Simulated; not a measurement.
**Lattice dynamics of Be (Im-3m, 1 atom in the cell)**

How does Be (Im-3m, 1 atom in the cell) vibrate, and is this structure a minimum?

Program: an electronic-structure code. Level of theory: DFT PBEsol, scalar-relativistic, plane waves, PAW. Results are calculated unless marked as measured.

This is a report of a sequence of runs, with most program output left out.

This is not the structure that Be takes at ambient pressure and room temperature (hexagonal, No. 194); it is a model or a phase of other conditions.

## (1) The structure

Symmetry: Im-3m, No. 229, cubic system. The conventional cell has a = 2.506 Å, b = 2.506 Å, c = 2.506 Å, α = 90.00°, β = 90.00°, γ = 90.00°. Be has 8 Be at 2.17 Å nearest.

Coordinates:

```cif
data_structure
_symmetry_space_group_name_H-M 'Im-3m'
_symmetry_Int_Tables_number 229
_cell_length_a 2.5062
_cell_length_b 2.5062
_cell_length_c 2.5062
_cell_angle_alpha 90.000
_cell_angle_beta 90.000
_cell_angle_gamma 90.000
_cell_volume 15.74
loop_
_atom_site_label
_atom_site_type_symbol
_atom_site_symmetry_multiplicity
_atom_site_Wyckoff_symbol
_atom_site_fract_x
_atom_site_fract_y
_atom_site_fract_z
_atom_site_occupancy
Be1 Be 2 a 0.00000 0.00000 0.00000 1
```

## (2) Relaxation

Harmonic phonons are second derivatives at a point where the forces vanish, and they are wanted at zero stress, so atoms and cell are relaxed first.

File input.yaml:

```yaml
crystal:
  lattice:
    - [-1.2531209513, 1.2531209513, 1.2531209513]
    - [1.2531209513, -1.2531209513, 1.2531209513]
    - [1.2531209513, 1.2531209513, -1.2531209513]
  atoms:
    - { symbol: Be, position: [0.0, 0.0, 0.0] }
kpoints:
  mp_grid: { grid: [22, 22, 22] }
hamiltonian:
  xc: pbesol
scf:
  occupations: { method: gaussian, width: 0.1 }
output:
  forces: true
  stress: true
  eigenvalues: true
  write_density: true
  write_potential: true
  elf: true
  volumetric_format: npy
relax:
  adjacent_minimum: "off"
  f_tol: 0.005
  max_steps: 80
  cell: { stress_tol: 0.05 }
```

The run is started by

```bash
$ dft run input.yaml --threads 4 --pin off --max-ram 7168MiB --backend cpu --events-out ev --progress --plain --runs-dir out
```

Elapsed: 2.5 s, on 4 threads of Arm Neoverse V1, shared host; peak memory 0.28 GiB.

The steps of the relaxation:

```tsv
step	energy less that of the first step (eV)	largest force component (eV/Å)	pressure (GPa)	volume (Å³)
1	0.0000	0.0000	-1.94	7.87
2	-0.0006	0.0000	-0.92	7.80
3	-0.0008	0.0000	0.02	7.75
4*	-0.0008	0.0000	0.01	7.75
```

Relaxation steps marked * repeat the geometry before them on a plane-wave basis chosen anew for their cell, so energy and pressure can jump there.

```tsv
conventional cell, symmetrised	before	after	change
a (Å)	2.506	2.493	-0.5 %
b (Å)	2.506	2.493	-0.5 %
c (Å)	2.506	2.493	-0.5 %
volume (Å³/atom)	7.87	7.75	-1.6 %
```

Final coordinates:

```xyz
1
Lattice="-1.2465 1.2465 1.2465 1.2465 -1.2465 1.2465 1.2465 1.2465 -1.2465" Properties=species:S:1:pos:R:3 pbc="T T T"
Be    0.0000    0.0000    0.0000
```

Numbers from this step:

| Property | Result |
| --- | --- |
| pressure | 0.01265 GPa |
| volume per atom | 7.746 Å³ |
| gap on the k-mesh | 0 eV |

ELF in the ac plane of the conventional cell at fractional y = 0.000, with atoms of Be within 0.2 Å of it. It is the smooth field of the valence electrons, not physical close to the nuclei.

Ten even steps from '_' (0.00) to '@' (0.62):
```
______..==##%%@@@@@@@@##==..____
____..--++##@@@@@@@@@@%%++--..__
....--==##%%@@@@@@@@@@%%##==--..
====++##%%@@@@@@@@@@@@@@%%##++==
######%%@@@@@@@@@@@@@@@@@@%%%%##
%%%%@@@@@@@@@@@@@@@@@@@@@@@@@@@@
@@@@@@@@@@@@@@@@@@@@@@@@@@@@@@@@
@@@@@@@@@@@@@@@@@@@@@@@@@@@@@@@@
@@@@@@@@@@@@@@@@@@@@@@@@@@@@@@@@
%%@@@@@@@@@@@@@@@@@@@@@@@@@@@@%%
####%%%%@@@@@@@@@@@@@@@@@@%%####
====++##%%@@@@@@@@@@@@@@%%##++==
....--==##%%@@@@@@@@@@%%##==--..
____..--++%%@@@@@@@@@@##++--..__
______..==##@@@@@@@@%%##==..____
______..==##%%@@@@@@%%##==..____
```
Columns run along a (2.5 Å), rows up along c (2.5 Å), edges of the conventional cell, whose origin can differ from the input's. Atoms in or near the plane, at fractional coordinates: Be at (0.00, 0.00).

Valence density in the ac plane of the conventional cell at fractional y = 0.000, with atoms of Be within 0.2 Å of it. It is the smooth field of the valence electrons, not physical close to the nuclei.

Ten even steps from '0' (0.05 e/Å³) to '9' (0.27 e/Å³):
```
1258999999999852
4578999999999875
7889999999999988
9999999999999999
9999999999999999
9999999999999999
9999999999999999
9999999999999999
9999999999999999
9999999999999999
9999999999999999
9999999999999999
7889999999999988
4578999999999875
1258999999999852
0147999999999741
```
Columns run along a (2.5 Å), rows up along c (2.5 Å), edges of the conventional cell, whose origin can differ from the input's. Atoms in or near the plane, at fractional coordinates: Be at (0.00, 0.00).

Electrostatic potential energy in the ac plane of the conventional cell at fractional y = 0.000, with atoms of Be within 0.2 Å of it. With pseudopotentials it is smooth inside the atoms' cores, unlike the true potential.

Values in eV, 16 rows by 16 columns:
```
-41 -41 -33 -22  -9   1   5   7   8   7   5   1  -9 -22 -32 -41
-35 -33 -26 -16  -5   3   6   8   8   8   6   3  -5 -16 -26 -32
-24 -22 -16  -7   0   4   7   8   8   8   7   4   0  -7 -16 -22
-10  -9  -5   0   4   6   7   8   8   8   7   6   4   0  -5  -9
  1   1   3   4   6   7   8   8   8   8   8   7   6   4   3   1
  5   5   6   7   7   8   8   8   8   8   8   8   7   7   6   5
  7   7   8   8   8   8   8   8   8   8   8   8   8   8   8   7
  8   8   8   8   8   8   8   8   8   8   8   8   8   8   8   8
  7   7   8   8   8   8   8   8   8   8   8   8   8   8   8   7
  5   5   6   7   7   8   8   8   8   8   8   8   7   7   6   5
  1   1   3   4   6   7   8   8   8   8   8   7   6   4   3   1
-10  -9  -5   0   4   6   7   8   8   8   7   6   4   0  -5  -9
-24 -22 -16  -7   0   4   7   8   8   8   7   4   0  -7 -16 -22
-35 -32 -26 -16  -5   3   6   8   8   8   6   3  -5 -16 -26 -33
-41 -41 -32 -22  -9   1   5   7   8   7   5   1  -9 -22 -33 -41
-41 -41 -35 -24 -10   1   5   7   8   7   5   1 -10 -24 -35 -41
```
Columns run along a (2.5 Å; values clipped at the 3rd and 97th percentile), rows up along c (2.5 Å), edges of the conventional cell, whose origin can differ from the input's. Atoms in or near the plane, at fractional coordinates: Be at (0.00, 0.00).

In this step the volume went from 7.87 to 7.75 Å³/atom.

## (3) Tight relaxation

Phonons need a cell at rest on their own settings, so the relaxation is repeated with tight tolerances on forces and stress on the k mesh and occupations of the first response run.

File input.yaml:

```yaml
crystal:
  lattice:
    - [-1.2464629657, 1.2464629657, 1.2464629657]
    - [1.2464629657, -1.2464629657, 1.2464629657]
    - [1.2464629657, 1.2464629657, -1.2464629657]
  atoms:
    - { symbol: Be, position: [0.0, 0.0, 0.0] }
kpoints:
  mp_grid: { grid: [24, 24, 24] }
hamiltonian:
  xc: pbesol
scf:
  occupations: { method: methfessel_paxton, width: 0.15 }
output:
  forces: true
  stress: true
  eigenvalues: true
relax:
  adjacent_minimum: "off"
  f_tol: 0.001
  max_steps: 60
  cell: { stress_tol: 0.01 }
```

Run time: 1.7 s. Hardware: 4 threads; peak memory 0.29 GiB.

Little changed from the start: no atom moved by 0.005 Å and no cell edge by 0.1 %.

Numbers from this step:

| Quantity | Value |
| --- | --- |
| pressure | -0.007865 GPa |

The forces vanish by symmetry and the pressure is -0.008 GPa, within the tolerances set. The cell now holds 7.75 Å³/atom.

## (4) Phonons on a q mesh

Stability and thermal properties need the whole zone. Linear response on a 6×6×6 q mesh gives force constants as far as a supercell of that size would.

File input.yaml:

```yaml
crystal:
  lattice:
    - [-1.2464343307, 1.2464343307, 1.2464343307]
    - [1.2464343307, -1.2464343307, 1.2464343307]
    - [1.2464343307, 1.2464343307, -1.2464343307]
  atoms:
    - { symbol: Be, position: [0.0, 0.0, 0.0] }
kpoints:
  mp_grid: { grid: [24, 24, 24] }
hamiltonian:
  xc: pbesol
scf:
  occupations: { method: methfessel_paxton, width: 0.15 }
output:
  eigenvalues: true
phonons:
  method: dfpt
  qmesh: [6, 6, 6]
  temperatures: { t_max: 1000, t_step: 50 }
  qpath:
    path:
      - [[0.0, 0.0, 0.0], [0.5, -0.5, 0.5], [0.0, 0.0, 0.5], [0.0, 0.0, 0.0], [0.25, 0.25, 0.25], [0.5, -0.5, 0.5]]
      - [[0.25, 0.25, 0.25], [0.0, 0.0, 0.5]]
    npoints: 10
```

It took 2.6 min on 4 threads; peak memory 1.5 GiB.

Numbers from this step:

- sum-rule residual before enforcement: 1.63e-5 eV/Å²
- lowest frequency on the path: -39.98 cm⁻¹
- highest frequency on the path or at a solved wavevector: 686.1 cm⁻¹
- lowest mode on the q mesh (acoustic modes at Γ apart): -39.98 cm⁻¹

Frequencies (cm⁻¹) solved at each irreducible wavevector; negative means imaginary. Frequencies by wavevector, by row:

```tsv
q in reciprocal lattice units	star	mode 1	mode 2	mode 3
0 0 0	1	0	0	0
0 0 0.1667	12	80.3	317.3	362.4
0 0 0.3333	12	58.8	531.3	582.4
0 0 -0.5	6	-40	604.9	669.8
0 0.1667 0.1667	24	213	340.2	592.1
0 0.1667 0.3333	48	268.9	536	657.1
0 0.3333 0.3333	8	422.2	561.2	561.2
0.1667 0.1667 0.1667	8	276.7	276.7	686.1
0.1667 0.1667 0.3333	12	269.1	510.7	552.5
0.1667 0.1667 -0.1667	6	358.6	379.4	379.4
0.1667 0.3333 -0.3333	24	398.1	543.4	588.9
0.1667 -0.5 -0.5	12	397.3	619.1	679.6
0.1667 -0.5 -0.3333	24	494.3	580.9	651.5
0.3333 0.3333 -0.3333	6	594.1	594.1	603.5
0.3333 -0.5 -0.5	12	595	637.4	641.7
-0.5 -0.5 -0.5	1	664.6	664.6	664.6
```

Interpolated from a 6×6×6 q mesh. Phonon branches along the path, in cm⁻¹:

```tsv
point	branch 1	branch 2	branch 3
Γ	0	0	0
halfway	500	500	511
H	665	665	665
halfway	506	629	659
N	-40	605	670
halfway	73	444	481
Γ	0	0	0
halfway	206	206	646
P	426	426	426
halfway	480	605	605
H	665	665	665
jump to P	426	426	426
halfway	212	562	596
N	-40	605	670
```

Tetrahedra on a 36×36×36 mesh, mean over bins of 10 cm-1. Interpolated from a 6×6×6 q mesh. The phonon density of states by wavenumber; read off at these points:

wavenumber (cm⁻¹), phonon density of states (1/cm⁻¹/cell) and a bar:
```
      -45     0.0000 
      -15     0.0000 
        5     0.0000 
       35     0.0001 
       55     0.0003 
       85     0.0014 ##
      105     0.0017 ###
      135     0.0022 ###
      155     0.0023 ####
      185     0.0024 ####
      205     0.0026 ####
      235     0.0028 ####
      255     0.0029 #####
      285     0.0031 #####
      305     0.0032 #####
      335     0.0034 #####
      355     0.0036 ######
      385     0.0037 ######
      405     0.0039 ######
      435     0.0043 #######
      455     0.0046 #######
      485     0.0050 ########
      505     0.0053 ########
      535     0.0061 ##########
      555     0.0069 ###########
      585     0.0092 ##############
      605     0.0111 ##################
      635     0.0132 #####################
      655     0.0190 ##############################
      685     0.0006 #
```

Second derivatives of the energy by pair, one row for each kind of neighbour of each atom listed. Each entry sums the pair over the periodic images of the supercell that the q mesh stands for, and in a polar crystal it holds the long-range dipole part too. Force constants by pair, by row:

```tsv
atom	neighbour	distance (Å)	third of the trace (eV/Å²)	along the pair's line (eV/Å²)
Be1	itself	0	8.405	–
Be1	Be	2.159	-0.8929	-2.668
Be1	Be	2.493	-0.003	0.5376
Be1	Be	3.525	-0.1414	-0.5403
Be1	Be	4.134	0.0176	0.0695
Be1	Be	4.318	0.0477	0.2308
Be1	Be	4.986	0.008	-0.0532
Be1	Be	5.433	-0.0052	-0.0188
Be1	Be	5.574	0.0109	0.0316
```

Symmetry leaves 16 wavevectors to solve. The lowest mode among them, the acoustic zeros apart, lies at q = (0, 0, -0.5) and is imaginary, 40.0i cm⁻¹, so the energy falls along it.

## (5) Results

```
space group after relaxation (within 0.01 Å)            : Im-3m
volume per atom                                         : 7.75 Å³
electronic character                                    : no gap on this mesh
lowest mode on the q mesh (acoustic modes at Γ apart)   : -40.0 cm⁻¹
highest frequency on the path or at a solved wavevector : 686 cm⁻¹
imaginary modes on the 6×6×6 q mesh                     : yes
```

What this shows: Modes are clearly imaginary (beyond 10i cm⁻¹) at 1 of the 16 irreducible wavevectors, most at q = (0, 0, -0.5) (40.0i cm⁻¹), so this structure is not a minimum of the energy. With no gap, or one that is small against the smearing, the frequencies hang on the k mesh and the smearing, most of all near Kohn anomalies. A phonon run warned that its eigensolver left some bands unconverged in a pass. These are harmonic frequencies at zero temperature: anharmonic shifts, linewidths and thermal expansion are left out.

[Logs are printed without paths, hosts, clocks, repeated set-up lines and the standing remarks that a program may print on its own settings, such as how far it seeks lower states.]

[Hosts, paths, dates, database ids (printed as entryN), source tags and the programs' standing remarks are cut or masked in the printed files.]
